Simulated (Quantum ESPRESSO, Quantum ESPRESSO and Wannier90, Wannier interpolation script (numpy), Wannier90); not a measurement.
# GaCo: intrinsic spin Hall effect

Wanted: a Wannier model of GaCo with spin–orbit coupling and its spin Hall conductivity.

Method: PBE, plane waves, spinors with spin–orbit coupling; Wannier interpolation, in Quantum ESPRESSO and Wannier90.

**1. Set-up**

It takes space group Pm-3m (No. 221, cubic). The conventional cell has a = 2.878 Å, b = 2.878 Å, c = 2.878 Å, α = 90.00°, β = 90.00°, γ = 90.00°. Ga has 8 Co at 2.49 Å nearest. Nearest to Co lie 8 Ga at 2.49 Å. Farther neighbours are not listed.

The cell is taken from the Crystallography Open Database. 

**2. Self-consistent run**

Without spin–orbit coupling the spin Hall conductivity of a non-magnetic crystal vanishes, so the run uses two-component states. It also sets the energy scale for the windows of the Wannier step.

scf.in reads:

```
&control
  calculation = 'scf', prefix = 'w', outdir = './tmp', pseudo_dir = './pseudo'
/
&system
  ibrav = 0, nat = 2, ntyp = 2
  ecutwfc = 82
  occupations = 'smearing', smearing = 'fd', degauss = 0.003675
  nbnd = 47
  noncolin = .true., lspinorb = .true.
/
&electrons
  conv_thr = 1e-09, mixing_beta = 0.4, mixing_mode = 'plain', electron_maxstep = 100
/
CELL_PARAMETERS angstrom
 2.87800000 0.00000000 0.00000000
 0.00000000 2.87800000 0.00000000
 0.00000000 0.00000000 2.87800000
ATOMIC_SPECIES
 Ga 1.0 Ga.upf
 Co 1.0 Co.upf
ATOMIC_POSITIONS crystal
 Ga 0.50000000 0.50000000 0.50000000
 Co 0.00000000 0.00000000 0.00000000
K_POINTS automatic
 7 7 7 0 0 0
```

The run is started by

```console
$ OMP_NUM_THREADS=1 mpirun -n 4 pw.x -nk 4 -in scf.in > scf.out
```

The log of the run:

```text
[excerpt: banner, timings and solver notes left out]
Program PWSCF v.7.5 starts
     bravais-lattice index     =            0
     lattice parameter (alat)  =       5.4386  a.u.
     unit-cell volume          =     160.8677 (a.u.)^3
     number of atoms/cell      =            2
     number of atomic types    =            2
     number of electrons       =        30.00
     number of Kohn-Sham states=           47
     kinetic-energy cutoff     =      82.0000  Ry
     charge density cutoff     =     328.0000  Ry
     scf convergence threshold =      1.0E-09
     mixing beta               =       0.4000
     number of iterations used =            8  plain     mixing
     Exchange-correlation= PBE
                           (   1   4   3   4   0   0   0)
     Non magnetic calculation with spin-orbit
     celldm(1)=   5.438632  celldm(2)=   0.000000  celldm(3)=   0.000000
     celldm(4)=   0.000000  celldm(5)=   0.000000  celldm(6)=   0.000000
     crystal axes: (cart. coord. in units of alat)
               a(1) = (   1.000000   0.000000   0.000000 )
               a(2) = (   0.000000   1.000000   0.000000 )
               a(3) = (   0.000000   0.000000   1.000000 )
     reciprocal axes: (cart. coord. in units 2 pi/alat)
               b(1) = (  1.000000  0.000000  0.000000 )
               b(2) = (  0.000000  1.000000  0.000000 )
               b(3) = (  0.000000  0.000000  1.000000 )
     PseudoPot. # 1 for Ga read from file:
     ./pseudo/Ga.upf
     Pseudo is Norm-conserving + core correction, Zval = 13.0
     Generated using ONCVPSP code by D. R. Hamann
     PseudoPot. # 2 for Co read from file:
     ./pseudo/Co.upf
     Pseudo is Norm-conserving + core correction, Zval = 17.0
     Generated using ONCVPSP code by D. R. Hamann
     atomic species   valence    mass     pseudopotential
     Ga               13.00     1.00000     Ga( 1.00)
     Co               17.00     1.00000     Co( 1.00)
     48 Sym. Ops., with inversion, found
   Cartesian axes
     site n.     atom                  positions (alat units)
         1        Ga     tau(   1) = (   0.5000000   0.5000000   0.5000000  )
         2        Co     tau(   2) = (   0.0000000   0.0000000   0.0000000  )
     number of k points=    20  Fermi-Dirac smearing, width (Ry)=  0.0037
                       cart. coord. in units 2pi/alat
        k(    1) = (   0.0000000   0.0000000   0.0000000), wk =   0.0029155
        k(    2) = (   0.0000000   0.0000000   0.1428571), wk =   0.0174927
[... cut ...]
    28.5324  28.5324  36.0411  36.0411  39.4137  39.4142  39.4831
          k = 0.2857 0.2857 0.4286 (  2019 PWs)   bands (ev):
   -76.6336 -76.6336 -41.1816 -41.1816 -39.3478 -39.3478 -39.3382 -39.3382
     2.7865   2.7865   2.8014   2.8014   3.1856   3.1856   3.3029   3.3029
     3.3708   3.3708  11.5068  11.5068  14.0504  14.0504  14.9455  14.9455
    16.6813  16.6813  16.8831  16.8831  17.5557  17.5557  18.9489  18.9489
    21.8687  21.8687  22.8244  22.8244  25.4774  25.4774  25.8859  25.8859
    29.6700  29.6700  33.6181  33.6181  40.8078  40.8078  42.7931
          k = 0.2857 0.4286 0.4286 (  2011 PWs)   bands (ev):
   -76.6327 -76.6327 -41.1845 -41.1845 -39.3511 -39.3511 -39.3416 -39.3416
     2.7689   2.7689   2.7919   2.7919   3.1551   3.1551   3.3326   3.3326
     3.4239   3.4239  12.5075  12.5075  14.3334  14.3334  14.3523  14.3523
    16.7975  16.7975  17.5540  17.5540  18.1684  18.1684  19.3527  19.3527
    20.1679  20.1679  22.4159  22.4159  24.0016  24.0016  26.9907  26.9907
    27.0738  27.0738  30.8727  30.8727  43.2523  43.2523  45.4265
          k = 0.4286 0.4286 0.4286 (  2010 PWs)   bands (ev):
   -76.6318 -76.6318 -41.1874 -41.1874 -39.3500 -39.3500 -39.3496 -39.3496
     2.7688   2.7688   2.7729   2.7729   3.1257   3.1257   3.4238   3.4238
     3.4268   3.4268  13.3676  13.3676  14.1085  14.1085  14.1221  14.1221
    17.6194  17.6194  17.6391  17.6391  19.0396  19.0396  19.8975  19.8975
    21.3069  21.3069  21.3427  21.3427  23.9462  23.9462  24.0306  24.0306
    24.6802  24.6802  28.1076  28.1076  48.6916  48.6916  48.7590
     the Fermi energy is    18.1066 ev
!    total energy              =    -458.98791642 Ry
     estimated scf accuracy    <          4.1E-11 Ry
     smearing contrib. (-TS)   =      -0.00118866 Ry
     internal energy E=F+TS    =    -458.98672776 Ry
     The total energy is F=E-TS. E is the sum of the following terms:
     one-electron contribution =    -169.38771643 Ry
     hartree contribution      =     112.62415579 Ry
     xc contribution           =     -98.11397032 Ry
     ewald contribution        =    -304.10919680 Ry
     convergence has been achieved in  11 iterations
     XML data file, charge density, pseudopotentials, collected wavefunctions
     Called by init_run:
     Called by electrons:
     Called by c_bands:
     Called by *egterg:
     Called by h_psi:
                                        0.00s GPU  (     215 calls)
     General routines
     Parallel routines
=------------------------------------------------------------------------------=
   JOB DONE.
=------------------------------------------------------------------------------=
=------------------------------------------------------------------------------=
   JOB DONE.
=------------------------------------------------------------------------------=
```

Wall time 13 s (4 MPI ranks of Arm Neoverse V1, shared host).

Numbers from this step:

```yaml
fermi_energy: 18.11 eV
```

The run, held to time reversal, converged; its Fermi energy lies at 18.11 eV on this program's zero.

**3. States along a path**

A path that lies mostly off the mesh serves as the test of the interpolation.

bands.in reads:

```
&control
  calculation = 'bands', prefix = 'w', outdir = './tmp', pseudo_dir = './pseudo', verbosity = 'low'
/
&system
  ibrav = 0, nat = 2, ntyp = 2
  ecutwfc = 82
  occupations = 'smearing', smearing = 'fd', degauss = 0.003675
  nbnd = 47
  noncolin = .true., lspinorb = .true.
/
&electrons
  conv_thr = 1e-09, mixing_beta = 0.4, mixing_mode = 'plain', electron_maxstep = 100, diago_full_acc = .true.
/
CELL_PARAMETERS angstrom
 2.87800000 0.00000000 0.00000000
 0.00000000 2.87800000 0.00000000
 0.00000000 0.00000000 2.87800000
ATOMIC_SPECIES
 Ga 1.0 Ga.upf
 Co 1.0 Co.upf
ATOMIC_POSITIONS crystal
 Ga 0.50000000 0.50000000 0.50000000
 Co 0.00000000 0.00000000 0.00000000
K_POINTS crystal_b
6
 0.00000000 0.00000000 0.00000000 10
 0.00000000 0.50000000 0.00000000 10
 0.50000000 0.50000000 0.00000000 10
 0.00000000 0.00000000 0.00000000 10
 0.50000000 0.50000000 0.50000000 10
 0.00000000 0.50000000 0.00000000 10
```

The run is started by

```console
$ OMP_NUM_THREADS=1 mpirun -n 4 pw.x -nk 4 -in bands.in > bands.out
```

The log of the run:

```text
[excerpt: banner, timings and solver notes left out]
[banner, memory and clock lines left out]
     bravais-lattice index     =            0
     lattice parameter (alat)  =       5.4386  a.u.
     unit-cell volume          =     160.8677 (a.u.)^3
     number of atoms/cell      =            2
     number of atomic types    =            2
     number of electrons       =        30.00
     number of Kohn-Sham states=           47
     kinetic-energy cutoff     =      82.0000  Ry
     charge density cutoff     =     328.0000  Ry
     Exchange-correlation= PBE
[...]
k = 0.0000 0.5000 0.0000 (  2040 PWs)   bands (ev):
   -76.6366 -76.6366 -41.1715 -41.1715 -39.3455 -39.3455 -39.3167 -39.3167
     2.7557   2.7557   2.8295   2.8295   3.2170   3.2170   3.2840   3.2840
     3.3463   3.3463  10.0829  10.0829  11.1615  11.1615  15.7182  15.7182
    16.2795  16.2795  16.3638  16.3638  17.3545  17.3545  18.1613  18.1613
    28.5623  28.5623  28.8086  28.8086  29.5695  29.5695  30.5407  30.5407
    30.6811  30.6811  31.6842  31.6842  33.5888  33.5888  33.9270
     XML data file, pseudopotentials, collected wavefunctions
                                        0.00s GPU  (     516 calls)
                                        0.00s GPU  (     516 calls)
```

The job ended after 23 s (4 MPI ranks).

**4. Non-self-consistent run**

This interface needs every point of a uniform mesh, without symmetry, and many empty states for the outer window.

nscf.in reads:

```
&control
  calculation = 'nscf', prefix = 'w', outdir = './tmp', pseudo_dir = './pseudo', verbosity = 'low'
/
&system
  ibrav = 0, nat = 2, ntyp = 2
  ecutwfc = 82
  occupations = 'smearing', smearing = 'fd', degauss = 0.003675
  nbnd = 72
  noncolin = .true., lspinorb = .true.
  nosym = .true., noinv = .true.
/
&electrons
  conv_thr = 1e-09, mixing_beta = 0.4, mixing_mode = 'plain', electron_maxstep = 100, diago_full_acc = .true.
/
CELL_PARAMETERS angstrom
 2.87800000 0.00000000 0.00000000
 0.00000000 2.87800000 0.00000000
 0.00000000 0.00000000 2.87800000
ATOMIC_SPECIES
 Ga 1.0 Ga.upf
 Co 1.0 Co.upf
ATOMIC_POSITIONS crystal
 Ga 0.50000000 0.50000000 0.50000000
 Co 0.00000000 0.00000000 0.00000000
K_POINTS crystal
125
 0.0000000000 0.0000000000 0.0000000000 0.00800000
 0.0000000000 0.0000000000 0.2000000000 0.00800000
 0.0000000000 0.0000000000 0.4000000000 0.00800000
 ... (the rest of the uniform mesh)
```

The run is started by

```console
$ OMP_NUM_THREADS=1 mpirun -n 4 pw.x -nk 4 -in nscf.in > nscf.out
```

The log of the run:

```text
[excerpt: banner, timings and solver notes left out]
[banner, memory and clock lines left out]
     bravais-lattice index     =            0
     lattice parameter (alat)  =       5.4386  a.u.
     unit-cell volume          =     160.8677 (a.u.)^3
     number of atoms/cell      =            2
     number of atomic types    =            2
     number of electrons       =        30.00
     number of Kohn-Sham states=           72
     kinetic-energy cutoff     =      82.0000  Ry
     charge density cutoff     =     328.0000  Ry
[...]
Dense  grid:    16135 G-vectors     FFT dimensions: (  32,  32,  32)
     The potential is recalculated from file :
     ./tmp/w.save/charge-density
     Starting wfcs are   38 randomized atomic wfcs +   34 random wfcs
     Band Structure Calculation
     End of band structure calculation
     Number of k-points >= 100: set verbosity='high' to print the bands.
     the Fermi energy is    18.0775 ev
     (compare with:    18.1066 eV, computed in scf)
     XML data file, pseudopotentials, collected wavefunctions
                                        0.00s GPU  (    1169 calls)
                                        0.00s GPU  (    1169 calls)
```

Wall time 95 s (4 MPI ranks).

**5. Overlaps, projections and spin matrices**

Overlaps between neighbouring points give spreads and the position operator; the spin matrices serve the spin current.

pw2wan.in reads:

```
&inputpp
  outdir = './tmp', prefix = 'w', seedname = 'w'
  write_mmn = .true., write_amn = .true., write_spn = .true., spn_formatted = .true.
/
```

The run is started by

```console
$ OMP_NUM_THREADS=1 mpirun -n 4 pw2wannier90.x -in pw2wan.in > pw2wannier90.out
```

The log of the run:

```text
[excerpt: banner, timings and solver notes left out]
[banner, memory and clock lines left out]
     Reading nscf_save data
     ./tmp/w.save/
     IMPORTANT: XC functional enforced from input :
     Exchange-correlation= PBE
                           (   1   4   3   4   0   0   0)
     Any further DFT definition will be discarded
     Please, verify this is what you really want
     Reading collected, re-writing distributed wavefunctions
      Spin CASE ( non-collinear )
  Wannier mode is: standalone
  -----------------
  *** Reading nnkp
  -----------------
[...]
0.500000    0.500000    0.500000  1  1  1    1.000000
[... cut ...]
  *** Compute  A projections
  Number of local k points =      125
  AMN calculated
  ---------------
  *** Compute  M
  ---------------
  Number of local k points =      125
  MMN calculated
  ------------------
  *** Compute  Spin
  ------------------
  Number of local k points =      125
  SPIN calculated
  *** Orbital terms are not computed
  *** SHC terms are not computed
  ----------------
  *** Write bands
  ----------------
  *** Plot info is not printed
  *** Parity info is not printed
  ------------
  *** Stop pp
  ------------
     Internal routines:
     Internal routines:
```

Wall time 26 s (4 MPI ranks); 1.7 min of CPU time.

**6. Wannier90**

The subspace is chosen for smoothness across the zone with the frozen states kept; with no localisation steps the functions are the projections of the trial orbitals on that subspace.

w.win reads:

```
num_wann = 26
num_bands = 54
exclude_bands = 1-18
dis_win_max = 58.32
dis_froz_max = 21.11
dis_num_iter = 100
dis_conv_tol = 1e-7
dis_mix_ratio = 0.8
num_iter = 0
conv_tol = 1e-6
conv_window = 4
num_print_cycles = 50
guiding_centres = true
spinors = true
spn_formatted = true
write_u_matrices = true
begin projections
f=0.500000,0.500000,0.500000:s;p
f=0.000000,0.000000,0.000000:s;p;d
end projections
begin unit_cell_cart
ang
 2.87800000 0.00000000 0.00000000
 0.00000000 2.87800000 0.00000000
 0.00000000 0.00000000 2.87800000
end unit_cell_cart
begin atoms_frac
Ga 0.50000000 0.50000000 0.50000000
Co 0.00000000 0.00000000 0.00000000
end atoms_frac
mp_grid = 5 5 5
begin kpoints
 0.0000000000 0.0000000000 0.0000000000
 0.0000000000 0.0000000000 0.2000000000
 0.0000000000 0.0000000000 0.4000000000
 ... (the rest of the uniform mesh)
end kpoints
```

The run is started by

```console
$ OMP_NUM_THREADS=1 mpirun -n 4 wannier90.x w > wannier90.out
```

The log of the run:

```text
[excerpt: banners, tables of k-points and intermediate centres left out]
                                    SYSTEM
                                    ------
                              Lattice Vectors (Ang)
                    a_1     2.878000   0.000000   0.000000
                    a_2     0.000000   2.878000   0.000000
                    a_3     0.000000   0.000000   2.878000
                   Unit Cell Volume:      23.83814  (Ang^3)
                        Reciprocal-Space Vectors (Ang^-1)
                    b_1     2.183178   0.000000   0.000000
                    b_2     0.000000   2.183178   0.000000
                    b_3     0.000000   0.000000   2.183178
 *----------------------------------------------------------------------------*
 |   Site       Fractional Coordinate          Cartesian Coordinate (Ang)     |
 +----------------------------------------------------------------------------+
 | ga   1   0.50000   0.50000   0.50000   |    1.43900   1.43900   1.43900    |
 | co   1   0.00000   0.00000   0.00000   |    0.00000   0.00000   0.00000    |
 *----------------------------------------------------------------------------*
                                ------------
                                K-POINT GRID
                                ------------
             Grid size =  5 x  5 x  5      Total points =  125
 *---------------------------------- MAIN ------------------------------------*
 |  Number of Wannier Functions               :                26             |
 |  Number of Objective Wannier Functions     :                26             |
 |  Number of input Bloch states              :                54             |
[... cut ...]
 *------------------------------- WANNIERISE ---------------------------------*
[... further iterations ...]
 | Iter  Delta Spread     RMS Gradient      Spread (Ang^2)            |<-- CONV
 +--------------------------------------------------------------------+<-- CONV
 Initial State
      0     0.314E+02     0.0000000000       31.3961878730             <-- CONV
 Final State
  WF centre and spread    1  (  1.439000,  1.439000,  1.439000 )     1.55636112
  WF centre and spread    2  (  1.439000,  1.439000,  1.439000 )     1.55636112
  WF centre and spread    3  (  1.439000,  1.439000,  1.439000 )     1.45695278
  WF centre and spread    4  (  1.439000,  1.439000,  1.439000 )     1.45695278
  WF centre and spread    5  (  1.439000,  1.439000,  1.439000 )     1.45695274
  WF centre and spread    6  (  1.439000,  1.439000,  1.439000 )     1.45695274
  WF centre and spread    7  (  1.439000,  1.439000,  1.439000 )     1.45695274
  WF centre and spread    8  (  1.439000,  1.439000,  1.439000 )     1.45695274
  WF centre and spread    9  (  0.000000, -0.000000, -0.000000 )     1.71619509
  WF centre and spread   10  (  0.000000, -0.000000,  0.000000 )     1.71619509
  WF centre and spread   11  ( -0.000000,  0.000000,  0.000000 )     1.75347977
  WF centre and spread   12  ( -0.000000,  0.000000, -0.000000 )     1.75347977
  WF centre and spread   13  (  0.000000, -0.000000, -0.000000 )     1.75348006
  WF centre and spread   14  (  0.000000, -0.000000,  0.000000 )     1.75348006
  WF centre and spread   15  (  0.000000, -0.000000,  0.000000 )     1.75348006
  WF centre and spread   16  ( -0.000000,  0.000000,  0.000000 )     1.75348006
  WF centre and spread   17  (  0.000000, -0.000000,  0.000000 )     0.56206581
  WF centre and spread   18  (  0.000000, -0.000000, -0.000000 )     0.56206581
  WF centre and spread   19  ( -0.000000,  0.000000, -0.000000 )     0.55670266
  WF centre and spread   20  (  0.000000, -0.000000, -0.000000 )     0.55670266
  WF centre and spread   21  ( -0.000000,  0.000000,  0.000000 )     0.55670266
  WF centre and spread   22  ( -0.000000,  0.000000, -0.000000 )     0.55670266
  WF centre and spread   23  ( -0.000000,  0.000000,  0.000000 )     0.56206581
  WF centre and spread   24  (  0.000000,  0.000000, -0.000000 )     0.56206581
  WF centre and spread   25  (  0.000000,  0.000000, -0.000000 )     0.55670265
  WF centre and spread   26  (  0.000000,  0.000000,  0.000000 )     0.55670265
  Sum of centres and spreads ( 11.512000, 11.512000, 11.512000 )    31.39618787
         Spreads (Ang^2)       Omega I      =    17.833661239
        ================       Omega D      =     0.000094947
                               Omega OD     =    13.562431687
    Final Spread (Ang^2)       Omega Total  =    31.396187873
 Writing checkpoint file w.chk... done
 *---------------------------------------------------------------------------*
 |                               PLOTTING                                    |
 *---------------------------------------------------------------------------*
 All done: wannier90 exiting
```

This step gave:

```
gauge-invariant spread : 17.83 Å²
diagonal spread        : 9.49e-5 Å²
off-diagonal spread    : 13.56 Å²
total spread           : 31.40 Å²
```

(Part 1 of 2 ends here.)

[Logs and program files are shortened in this print: banners, set-up blocks, solver, clock and traceback lines can be left out without a mark of their own.]

[Logs are printed without paths, hosts, clocks, repeated set-up lines and the standing remarks that a program may print on its own settings, such as how far it seeks lower states.]

[Hosts, paths, dates, database ids (printed as entryN), source tags and the programs' standing remarks are cut or masked in the printed files.]

[Where a cell is said to come from a database of computed structures, the database is the Materials Project.]

[Lattice constants of own cells that a recipe calls measured were typed without a cited source.]
